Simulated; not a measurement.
# Au_Al in AlN (P6_3mc), charge +1

One charge state (+1) of a substitutional impurity in AlN (P6_3mc), run in a cell of 72 host atoms with 1 Al taken out and 1 Au put in.

Calculated with an electronic-structure code; plane-wave PAW DFT, r2SCAN; relaxation and single points of a defect supercell at fixed charge in a uniform background.

## Step 1: The starting structure

The cell holds 72 atoms: 35 Al, 36 N and 1 Au. Its edges and angles: a = 9.320 Å, b = 9.320 Å, c = 9.956 Å, α = 90.0°, β = 90.0°, γ = 120.0°. It derives from AlN (space group P6_3mc). Nearest the centre at fractional (0.444, 0.556, 0.500): Au34 at 0.00 Å, N11 at 1.89 Å, N43 at 1.89 Å, N35 at 1.89 Å, N40 at 1.90 Å, Al9 at 3.07 Å, Al13 at 3.07 Å, Al41 at 3.07 Å. The cell carries charge +1.

As a file:

```xyz
72
Lattice="9.3196 0.0000 0.0000 -4.6598 8.0710 0.0000 0.0000 0.0000 9.9565" Properties=species:S:1:pos:R:3 pbc="T T T"
Al    1.5533    0.8968    2.4852
Al    0.0000    1.7936    4.9743
N     1.5533    0.8968    4.3848
N     0.0000    1.7936    1.8957
Al    1.5533    0.8968    7.4634
Al    0.0000    1.7936    9.9525
N     1.5533    0.8968    9.3631
N     0.0000    1.7936    6.8739
Al    0.0000    3.5871    2.4852
Al   -1.5533    4.4839    4.9743
N     0.0000    3.5871    4.3848
N    -1.5533    4.4839    1.8957
Al    0.0000    3.5871    7.4634
Al   -1.5533    4.4839    9.9525
N     0.0000    3.5871    9.3631
N    -1.5533    4.4839    6.8739
Al   -1.5533    6.2774    2.4852
Al   -3.1065    7.1742    4.9743
N    -1.5533    6.2774    4.3848
N    -3.1065    7.1742    1.8957
Al   -1.5533    6.2774    7.4634
Al   -3.1065    7.1742    9.9525
N    -1.5533    6.2774    9.3631
N    -3.1065    7.1742    6.8739
Al    4.6598    0.8968    2.4852
Al    3.1065    1.7936    4.9743
N     4.6598    0.8968    4.3848
N     3.1065    1.7936    1.8957
Al    4.6598    0.8968    7.4634
Al    3.1065    1.7936    9.9525
N     4.6598    0.8968    9.3631
N     3.1065    1.7936    6.8739
Al    3.1065    3.5871    2.4852
Au    1.5533    4.4839    4.9743
N     3.1065    3.5871    4.3848
N     1.5533    4.4839    1.8957
Al    3.1065    3.5871    7.4634
Al    1.5533    4.4839    9.9525
N     3.1065    3.5871    9.3631
N     1.5533    4.4839    6.8739
Al    1.5533    6.2774    2.4852
Al    0.0000    7.1742    4.9743
N     1.5533    6.2774    4.3848
N     0.0000    7.1742    1.8957
Al    1.5533    6.2774    7.4634
Al    0.0000    7.1742    9.9525
N     1.5533    6.2774    9.3631
N     0.0000    7.1742    6.8739
Al    7.7663    0.8968    2.4852
Al    6.2130    1.7936    4.9743
N     7.7663    0.8968    4.3848
N     6.2130    1.7936    1.8957
Al    7.7663    0.8968    7.4634
Al    6.2130    1.7936    9.9525
N     7.7663    0.8968    9.3631
N     6.2130    1.7936    6.8739
Al    6.2130    3.5871    2.4852
Al    4.6598    4.4839    4.9743
N     6.2130    3.5871    4.3848
N     4.6598    4.4839    1.8957
Al    6.2130    3.5871    7.4634
Al    4.6598    4.4839    9.9525
N     6.2130    3.5871    9.3631
N     4.6598    4.4839    6.8739
Al    4.6598    6.2774    2.4852
Al    3.1065    7.1742    4.9743
N     4.6598    6.2774    4.3848
N     3.1065    7.1742    1.8957
Al    4.6598    6.2774    7.4634
Al    3.1065    7.1742    9.9525
N     4.6598    6.2774    9.3631
N     3.1065    7.1742    6.8739
```

The host's dielectric constants go in as inputs: (4.49, 4.49, 4.72) for the electrons alone, (8.15, 8.15, 9.65) with the ions, computed on the host (DFPT, PBEsol, on the r2SCAN cell), and a cell off the functional's own equilibrium shifts the ionic part.

The cell's shortest repeat is 9.3 Å.

Spin is on, and the cell's moment is fixed at 3 μB.

## Step 2: Relaxation, r2SCAN

Each atom starts 0.05 Å or so off its site in a random direction: a symmetric start keeps its symmetry, and would miss off-centre moves and Jahn–Teller distortions. Forces are taken at one point at (¼, ¼, ¼). The cell holds 1 electron fewer than the neutral one, with a uniform background that keeps it neutral on the whole. The moment is locked at 3 μB to get this spin state; other moments, where tried, are runs of their own.

File qp1_M3.relax/input.yaml:

```yaml
crystal:
  lattice:
    - [9.31956554, 9.0e-08, 0.0]
    - [-4.65978284, 8.07098046, 0.0]
    - [0.0, 0.0, 9.95647772]
  atoms:
    - { symbol: Al, position: [0.22222222, 0.11111111, 0.24960167] }
    - { symbol: Al, position: [0.11111111, 0.22222222, 0.49960167] }
    - { symbol: "N", position: [0.22222222, 0.11111111, 0.44039833] }
    - { symbol: "N", position: [0.11111111, 0.22222222, 0.19039833] }
    - { symbol: Al, position: [0.22222222, 0.11111111, 0.74960167] }
    - { symbol: Al, position: [0.11111111, 0.22222222, 0.99960167] }
    - { symbol: "N", position: [0.22222222, 0.11111111, 0.94039833] }
    - { symbol: "N", position: [0.11111111, 0.22222222, 0.69039833] }
    - { symbol: Al, position: [0.22222222, 0.44444444, 0.24960167] }
    - { symbol: Al, position: [0.11111111, 0.55555556, 0.49960167] }
    - { symbol: "N", position: [0.22222222, 0.44444444, 0.44039833] }
    - { symbol: "N", position: [0.11111111, 0.55555556, 0.19039833] }
    - { symbol: Al, position: [0.22222222, 0.44444444, 0.74960167] }
    - { symbol: Al, position: [0.11111111, 0.55555556, 0.99960167] }
    - { symbol: "N", position: [0.22222222, 0.44444444, 0.94039833] }
    - { symbol: "N", position: [0.11111111, 0.55555556, 0.69039833] }
    - { symbol: Al, position: [0.22222222, 0.77777778, 0.24960167] }
    - { symbol: Al, position: [0.11111111, 0.88888889, 0.49960167] }
    - { symbol: "N", position: [0.22222222, 0.77777778, 0.44039833] }
    - { symbol: "N", position: [0.11111111, 0.88888889, 0.19039833] }
    - { symbol: Al, position: [0.22222222, 0.77777778, 0.74960167] }
    - { symbol: Al, position: [0.11111111, 0.88888889, 0.99960167] }
    - { symbol: "N", position: [0.22222222, 0.77777778, 0.94039833] }
    - { symbol: "N", position: [0.11111111, 0.88888889, 0.69039833] }
    - { symbol: Al, position: [0.55555556, 0.11111111, 0.24960167] }
    - { symbol: Al, position: [0.44444444, 0.22222222, 0.49960167] }
    - { symbol: "N", position: [0.55555556, 0.11111111, 0.44039833] }
    - { symbol: "N", position: [0.44444444, 0.22222222, 0.19039833] }
    - { symbol: Al, position: [0.55555556, 0.11111111, 0.74960167] }
    - { symbol: Al, position: [0.44444444, 0.22222222, 0.99960167] }
    - { symbol: "N", position: [0.55555556, 0.11111111, 0.94039833] }
    - { symbol: "N", position: [0.44444444, 0.22222222, 0.69039833] }
    - { symbol: Al, position: [0.55555556, 0.44444444, 0.24960167] }
    - { symbol: Au, position: [0.44444444, 0.55555556, 0.49960167] }
    - { symbol: "N", position: [0.55555556, 0.44444444, 0.44039833] }
    - { symbol: "N", position: [0.44444444, 0.55555556, 0.19039833] }
    - { symbol: Al, position: [0.55555556, 0.44444444, 0.74960167] }
    - { symbol: Al, position: [0.44444444, 0.55555556, 0.99960167] }
    - { symbol: "N", position: [0.55555556, 0.44444444, 0.94039833] }
    - { symbol: "N", position: [0.44444444, 0.55555556, 0.69039833] }
    - { symbol: Al, position: [0.55555556, 0.77777778, 0.24960167] }
    - { symbol: Al, position: [0.44444444, 0.88888889, 0.49960167] }
    - { symbol: "N", position: [0.55555556, 0.77777778, 0.44039833] }
    - { symbol: "N", position: [0.44444444, 0.88888889, 0.19039833] }
    - { symbol: Al, position: [0.55555556, 0.77777778, 0.74960167] }
    - { symbol: Al, position: [0.44444444, 0.88888889, 0.99960167] }
    - { symbol: "N", position: [0.55555556, 0.77777778, 0.94039833] }
    - { symbol: "N", position: [0.44444444, 0.88888889, 0.69039833] }
    - { symbol: Al, position: [0.88888889, 0.11111111, 0.24960167] }
    - { symbol: Al, position: [0.77777778, 0.22222222, 0.49960167] }
    - { symbol: "N", position: [0.88888889, 0.11111111, 0.44039833] }
    - { symbol: "N", position: [0.77777778, 0.22222222, 0.19039833] }
    - { symbol: Al, position: [0.88888889, 0.11111111, 0.74960167] }
    - { symbol: Al, position: [0.77777778, 0.22222222, 0.99960167] }
    - { symbol: "N", position: [0.88888889, 0.11111111, 0.94039833] }
    - { symbol: "N", position: [0.77777778, 0.22222222, 0.69039833] }
    - { symbol: Al, position: [0.88888889, 0.44444444, 0.24960167] }
    - { symbol: Al, position: [0.77777778, 0.55555556, 0.49960167] }
    - { symbol: "N", position: [0.88888889, 0.44444444, 0.44039833] }
    - { symbol: "N", position: [0.77777778, 0.55555556, 0.19039833] }
    - { symbol: Al, position: [0.88888889, 0.44444444, 0.74960167] }
    - { symbol: Al, position: [0.77777778, 0.55555556, 0.99960167] }
    - { symbol: "N", position: [0.88888889, 0.44444444, 0.94039833] }
    - { symbol: "N", position: [0.77777778, 0.55555556, 0.69039833] }
    - { symbol: Al, position: [0.88888889, 0.77777778, 0.24960167] }
    - { symbol: Al, position: [0.77777778, 0.88888889, 0.49960167] }
    - { symbol: "N", position: [0.88888889, 0.77777778, 0.44039833] }
    - { symbol: "N", position: [0.77777778, 0.88888889, 0.19039833] }
    - { symbol: Al, position: [0.88888889, 0.77777778, 0.74960167] }
    - { symbol: Al, position: [0.77777778, 0.88888889, 0.99960167] }
    - { symbol: "N", position: [0.88888889, 0.77777778, 0.94039833] }
    - { symbol: "N", position: [0.77777778, 0.88888889, 0.69039833] }
  host:
    repeats: [3, 3, 2]
    atoms:
      - { symbol: Al, position: [0.66666667, 0.33333333, 0.49920333] }
      - { symbol: Al, position: [0.33333333, 0.66666667, 0.99920333] }
      - { symbol: "N", position: [0.66666667, 0.33333333, 0.88079667] }
      - { symbol: "N", position: [0.33333333, 0.66666667, 0.38079667] }
total_charge: 1
basis:
  ecutwfc: 500
  xc_grid: 2
hamiltonian:
  xc: r2scan
  pseudopotentials: { kind: paw, paw: { folder: soft_1 } }
kpoints:
  mp_grid: { grid: [1, 1, 1], shift: [0.25, 0.25, 0.25] }
magnetization:
  spin_polarized: true
  initial_magnetization: 3
  spin_locking: { lock_magnetization: hard }
scf:
  occupations: { method: fixed }
  max_iter: 60
output:
  forces: true
  charged_corrections:
    epsilon: [4.49, 4.49, 4.72]
    static_epsilon: [8.15, 8.15, 9.65]
    defect_position: [0.444444, 0.555556, 0.499602]
relax:
  f_tol: 0.02
  max_steps: 80
  random_displacement: { amplitude: 0.05, seed: 361 }
checkpoint:
  write: "../qp1_M3.relax.run"
  compress: false
  write_wavefunctions: true
  write_every: 100000
```

The run is started by

```bash
> dft run input.yaml --threads 4 --pin off --max-ram 15073MiB --backend cpu --events-out ev --progress --plain --runs-dir out
```

Numbers of over 12 decimals in the logs are rounded to 6 here.

What it wrote:

```text
[... repeated set-up lines and file paths are left out, and long positions are rounded to six places ...]
Warning: This run holds its total moment fixed (magnetization.spin_locking.lock_magnetization: hard) and mixes its density by anderson or broyden (scf.mixing.algorithm, typed or taken by auto). [...]
Engine: dft, aarch64-unknown-linux-gnu
Pseudopotentials: kind: paw
Pseudopotential: Al, paw, valence charge 3, recommended cutoff 500 eV (meta_gga), soft_1/Al.paw
Pseudopotential: N, paw, valence charge 5, recommended cutoff 500 eV (meta_gga), soft_1/N.paw
Pseudopotential: Au, paw, valence charge 19, recommended cutoff 500 eV (meta_gga), soft_1/Au.paw
Functional definition: r2SCAN
  parameter k0 = 0.174
  parameter k1 = 0.065
  parameter a1 = 4.9479
  exchange = r2scan_x(k0 = k0, k1 = k1, a1 = a1)
  correlation = r2scan_c
Crystal: 72 atoms, lattice volume = 748.907 Å³
Basis set: ecut = 500 eV, 18913 PW (Γ), exchange–correlation on 144×144×150 points (8 copies of the dense FFT grid, shifted against one another)
Bands: 225, of which v1, the nominal top of the filled ones, is band 152 counted from 1 (151 counted from 0)
Symmetry: 1 space group operations
k-points: 1
Non-local potential: Al, projectors of the file, l = 0: 2, l = 1: 2, l = 2: 1
Non-local potential: N, projectors of the file, l = 0: 2, l = 1: 2, l = 2: 1
Non-local potential: Au, projectors of the file, l = 0: 3, l = 1: 2, l = 2: 2, l = 3: 1
PAW form: soft (Blöchl's): semilocal exchange-correlation on the pseudo side does not see the compensation charge
PAW frozen core: Al, regenerated for the run's functional (the file was generated under x = pbe(κ = 0.804, μ = 0.219515), c = pbe(β = 0.066725))
PAW frozen core: N, regenerated for the run's functional (the file was generated under x = pbe(κ = 0.804, μ = 0.219515), c = pbe(β = 0.066725))
PAW frozen core: Au, regenerated for the run's functional (the file was generated under x = pbe(κ = 0.804, μ = 0.219515), c = pbe(β = 0.066725))
PAW one-centre angular grid: Al, 302 points (default); XC on 160 Gauss nodes
PAW one-centre angular grid: N, 302 points (default); XC on 160 Gauss nodes
PAW one-centre angular grid: Au, 590 points (default); XC on 160 Gauss nodes
Initial density: superposition of atomic densities (chi_scale 0.1, normalization cell, long waves kept (reshape's long-wave potential 0.04 eV rms))
Starting moments: Σ|m| = 3 μB on 72 of 72 sites
Initial wavefunctions: pseudopotential atomic-orbital guess
Functional: x = r2scan, c = r2scan; τ floored in thin density (d = 2e-4 eV/Å³)
SCF iter   1: F=—  HF=-46087.230195 eV  |F-HF|=—  |Δ(HF+E_count)|=         —  Δρ=7.48e-2 (↑6.83e-2 ↓7.48e-2)  dr2=1.88e2  dr2_τ=5.26e0  dr2_m=1.35e0  M=3.000 μB ∫|m|=3.028 μB  β_m=1.20  ethr=3.10e-3  ⟨swp⟩=5.0  Hψ=1396  notcnv=0  defer=132
preconditioner: auto → Resta (q_TF=auto, 2.346 Å⁻¹)  ε∞=3.4  [insulator: Δε(μ)=1.721 eV  Ē_g=15.127 eV  n_scr=162 (ndim 8)  ℏωp=23.3 eV  f_vac=0.000  ε∞_Penn≈3.4]
spin=Collinear: Resta preconditioning applied to the charge; magnetization (m = ρ↑ − ρ↓) channel mixes plain (no charge-response kernel on spin).
SCF iter   2: F=—  HF=-46050.098907 eV  |F-HF|=—  |Δ(HF+E_count)|=    3.71e1  Δρ=3.69e-2 (↑3.69e-2 ↓3.51e-2)  dr2=4.84e1  dr2_τ=4.62e-1  dr2_m=1.22e-1  M=3.000 μB ∫|m|=3.125 μB  β_m=1.20  ethr=3.10e-3  ⟨swp⟩=3.5  Hψ=790  notcnv=0  defer=138  κ⁻¹=1.0e0(r=1)
SCF iter   3: F=—  HF=-46045.416400 eV  |F-HF|=—  |Δ(HF+E_count)|=    4.68e0  Δρ=1.85e-2 (↑1.85e-2 ↓1.83e-2)  dr2=6.66e0  dr2_τ=6.83e-2  dr2_m=1.77e-2  M=3.000 μB ∫|m|=3.119 μB  β_m=1.20  ethr=3.10e-3  ⟨swp⟩=3.0  Hψ=773  notcnv=0  defer=141  κ⁻¹=7.0e-2(r=2)
SCF iter   4: F=—  HF=-46045.971173 eV  |F-HF|=—  |Δ(HF+E_count)|=   5.55e-1  Δρ=1.23e-2 (↑1.23e-2 ↓1.22e-2)  dr2=2.43e0  dr2_τ=3.43e-2  dr2_m=4.21e-3  M=3.000 μB ∫|m|=3.131 μB  β_m=1.20  ethr=2.20e-3  ⟨swp⟩=2.0  Hψ=472  notcnv=0  defer=141  κ⁻¹=9.4e-3(r=3)
SCF iter   5: F=—  HF=-46046.207812 eV  |F-HF|=—  |Δ(HF+E_count)|=   2.37e-1  Δρ=4.00e-3 (↑3.89e-3 ↓4.00e-3)  dr2=2.85e-1  dr2_τ=3.88e-3  dr2_m=1.03e-3  M=3.000 μB ∫|m|=3.120 μB  β_m=1.20  ethr=8.01e-4  ⟨swp⟩=2.0  Hψ=583  notcnv=0  defer=141  κ⁻¹=1.0e-3(r=4)
SCF iter   6: F=—  HF=-46046.210613 eV  |F-HF|=—  |Δ(HF+E_count)|=   2.80e-3  Δρ=1.37e-3 (↑1.37e-3 ↓1.29e-3)  dr2=2.68e-2  dr2_τ=1.07e-3  dr2_m=2.33e-3  M=3.000 μB ∫|m|=3.112 μB  β_m=1.20  ethr=9.41e-5  ⟨swp⟩=2.5  Hψ=623  notcnv=0  defer=142  κ⁻¹=5.9e-4(r=5)
SCF iter   7: F=—  HF=-46046.220315 eV  |F-HF|=—  |Δ(HF+E_count)|=   9.70e-3  Δρ=6.58e-4 (↑6.43e-4 ↓6.58e-4)  dr2=6.84e-3  dr2_τ=1.33e-4  dr2_m=7.82e-5  M=3.000 μB ∫|m|=3.112 μB  β_m=1.20  ethr=8.85e-6  ⟨swp⟩=2.0  Hψ=683  notcnv=0  defer=143  κ⁻¹=5.6e-5(r=6)
SCF iter   8: F=—  HF=-46046.220672 eV  |F-HF|=—  |Δ(HF+E_count)|=   3.58e-4  Δρ=4.25e-4 (↑4.24e-4 ↓4.25e-4)  dr2=2.58e-3  dr2_τ=5.53e-5  dr2_m=6.89e-6  M=3.000 μB ∫|m|=3.115 μB  β_m=1.20  ethr=2.26e-6  ⟨swp⟩=2.0  Hψ=469  notcnv=0  defer=143  κ⁻¹=9.6e-6(r=7)
SCF iter   9: F=—  HF=-46046.221297 eV  |F-HF|=—  |Δ(HF+E_count)|=   6.25e-4  Δρ=1.03e-4 (↑8.59e-5 ↓1.03e-4)  dr2=1.93e-4  dr2_τ=2.76e-6  dr2_m=3.85e-6  M=3.000 μB ∫|m|=3.115 μB  β_m=1.20  ethr=8.52e-7  ⟨swp⟩=2.0  Hψ=623  notcnv=0  defer=143  κ⁻¹=4.7e-7(r=8)
[...]
relax step   5: F+E_penalty+E_count = -46050.61389030 eV  Δ(F+E_penalty+E_count) = -6.918e-4 eV  max|allowed force component| = 1.832e-2 eV/Å  Δτ_max = 0.0047 Å  (7 SCF iters, accepted)
NSCF: frozen V_eff on 1 k-points
the band table was solved once a step of the walk had ended and its energy, with any forces and stress, was formed, with the checks that follow a solve (2427 applications of the Hamiltonian). They found nothing against the state; [...]
iter 1 solved again at ethr=1.61e-11 eV; its pass at ethr=3.10e-3 eV (dr2=4.88e-8 eV) is discarded
SCF iter   1: F=—  HF=-46050.613890 eV  |F-HF|=—  |Δ(HF+E_count)|=         —  Δρ=1.79e-6 (↑1.79e-6 ↓1.60e-6)  dr2=4.87e-8  dr2_τ=9.08e-10  dr2_m=1.46e-9  M=3.000 μB ∫|m|=3.142 μB  β_m=1.20  ethr=1.61e-11  ⟨swp⟩=1.0  Hψ=1250  notcnv=0
SCF iter   2: F=-46050.613890 eV  HF=-46050.613890 eV  |F-HF|=1.12e-8  |Δ(HF+E_count)|=   1.04e-8  Δρ=1.16e-6 (↑1.16e-6 ↓1.16e-6)  dr2=2.38e-8  dr2_τ=2.94e-10  dr2_m=4.96e-11  M=3.000 μB ∫|m|=3.142 μB  ethr=1.61e-11  ⟨swp⟩=2.5  Hψ=869  notcnv=0
SCF 6 converged in 2 iterations: F = -46050.613890 eV  dr2 = 2.38e-8
NSCF: frozen V_eff on 1 k-points
the band table was solved once a step of the walk had ended and its energy, with any forces and stress, was formed, with the checks that follow a solve (1628 applications of the Hamiltonian). They found nothing against the state; [...]
SCF converged after 2 iterations
Stability not checked: this state was not tested for a lower state beside it, because the mixer in use, unlike msr1, does not test its closes by its own steps (another_mixer; see scf.mixing.algorithm and scf.lower_state_search)
Magnetization: 3.0000 μB (153.0000 up, 150.0000 down)
Absolute magnetization: 3.1445 μB (∫|ρ↑−ρ↓|, with the PAW one-centre terms)
Spin contamination: 0.0131 ħ² per cell (⟨S²⟩ above its minimum at these occupations)
Per-site moments (μB) at R_I (Å): [(1.9594495116525597e-5, 0.776258), (0.00203742, 0.769540), (0.00196681, 0.774190), [... 69 left out ...]
Free energy (F): -46050.613890 eV
Harris-Foulkes:  -46050.613890 eV  (|F-HF|=1.12e-8)
Internal energy: -46050.613890 eV  (E = F + TS)
E sigma→0 (E₀):  -46050.613890 eV
Fermi energy:    7.497992 (↑ 7.497992, ↓ 6.987537) eV
--- Per-component energies (eV) ---
  E_band       = 5.048436
  E_kinetic    = 6219.342234
  E_local      = -11246.310043  (includes V_loc(G=0)·N_el)
  E_nonlocal   = 1662.483130
  E_hartree    = 4452.473095
  E_xc         = -3627.035219
  E_vxc        = -4488.976429  (∫ρ·V_xc dr)
  E_paw        = -31058.137581  (= ΣΔE_a)
  E_vpaw       = -1290.854898  (= ΣTr[D̂ρ^β])
  E_aug_tail   = 0.000346  (compensation charges beyond the density's cutoff)
  E_vtau       = 244.415673  (kinetic-family band-sum trace: ∫τ·v_τ [+ j·A + Jᵃ·Aᵃ] dr)
  E_ewald      = -12450.085288
  E_core_change = -3.344564  (= ΣΔE_core)
  E_smearing   = -0.000000  (= −TS)
  E_closure    = 0.000000  (closes the sum)
  E_deformation_potential = 17.481612  (in the stress; not in F)
  Σ components = -46050.613890   (vs F -46050.613890, Δ=0.00e0)
--- Forces (eV/Å), atoms counted from 1 ---
  atom   1  Al     0.00031956    -0.00310233    -0.00276656
  atom   2  Al     0.00020200     0.00153328     0.00324467
  [... 6 atoms left out ...]
  atom   9  Al     0.00002065    -0.00141452    -0.00026436
  [... 1 atom left out ...]
  atom  11  N     -0.01041866     0.00320558    -0.00121753
  [... 1 atom left out ...]
  atom  13  Al     0.00169522     0.00020268     0.00011157
  [... 20 atoms left out ...]
  atom  34  Au     0.01140061    -0.01834308     0.00099781
  atom  35  N      0.00039401     0.00361066    -0.00462498
  [... 1 atom left out ...]
  atom  37  Al    -0.00425740     0.00400237     0.00341767
  [... 2 atoms left out ...]
  atom  40  N     -0.00329911     0.00399037    -0.00605177
  atom  41  Al     0.00216883     0.00141751     0.00145656
  [... 1 atom left out ...]
  atom  43  N     -0.00803491     0.00648047    -0.00051150
  [... 1 atom left out ...]
  atom  45  Al     0.00247753    -0.00183544    -0.00158413
  [... 27 atoms left out ...]
  max |Σ_I F_I| component: 3.28e-2 eV/Å
--- Charged-cell corrections in eV (Makov–Payne, q = +1.000 e, ε = [8.150, 8.150, 9.650]) ---
  F (periodic)     = -46050.613890  (uncorrected; the corrections below are reported, never added to it)
  E_corr1          = +0.262777  (monopole, q²α_M/2ε̄L, of the cell on which ε is isotropic)
  F Makov-Payne    = -46050.351113  (F + E_corr1; no measured alignment; for a localised charge, not one spread in a band: unchecked)
  no potential alignment in this run, which stands beside a crystal: run the host's input off dft write-host-input, and read the two finished runs by dft place-levels (neither reads a slab, a wire or a sheet, whose cell leaves a vacuum)
--- Band table (eV) ---
  k-point 0 ↑: bands = ["-100.7800", "-51.6089", "-51.5913", "-51.5445", [... 217 left out ...] "18.1511", "18.2753", "18.3263", "18.4062"]
  k-point 0 ↓: bands = ["-100.2061", "-50.9217", "-50.9153", "-50.8777", [... 217 left out ...] "18.1918", "18.3375", "18.3923", "18.4593"]
--- Relaxed structure (5 steps of the walk, 5 accepted, 0 SCFs on fresh bases) ---
  F+E_penalty+E_count = -46050.61389030 eV   max|allowed force component| = 1.832e-2 eV/Å
  atoms:
    - { symbol: Al, position: [0.222424, 0.111130, 0.249649] }
    - { symbol: Al, position: [0.107690, 0.217311, 0.501336] }
    [... 6 atoms left out ...]
    - { symbol: Al, position: [0.220225, 0.443781, 0.242731] }
    [... 1 atom left out ...]
    - { symbol: N, position: [0.199138, 0.433737, 0.432742] }
    [... 1 atom left out ...]
    - { symbol: Al, position: [0.216138, 0.441588, 0.755099] }
    [... 20 atoms left out ...]
    - { symbol: Au, position: [0.445914, 0.555592, 0.501753] }
    - { symbol: N, position: [0.568365, 0.432316, 0.432424] }
    [... 1 atom left out ...]
    - { symbol: Al, position: [0.559179, 0.441493, 0.755278] }
    [... 2 atoms left out ...]
    - { symbol: N, position: [0.444978, 0.555645, 0.714476] }
    - { symbol: Al, position: [0.557094, 0.780680, 0.242637] }
    [... 1 atom left out ...]
    - { symbol: N, position: [0.567364, 0.802085, 0.432594] }
    [... 1 atom left out ...]
    - { symbol: Al, position: [0.559124, 0.784534, 0.755146] }
    [... 27 atoms left out ...]
```

Wall time 2.4 min (4 threads of Arm Neoverse V2, shared host); peak memory 2.8 GiB; 9.4 min of CPU time.

(Continued in part 2 of 2.)

[Logs are printed without paths, hosts, clocks, repeated set-up lines and the standing remarks that a program may print on its own settings, such as how far it seeks lower states.]

[Hosts, paths, dates, database ids (printed as entryN), source tags and the programs' standing remarks are cut or masked in the printed files.]

[A defect's name tells the site on which it was built; relaxed atoms can leave that site.]

[For some hosts the program warned that the k-mesh of the response run may be too coarse for force constants and the static dielectric constant; such warnings are not shown here.]
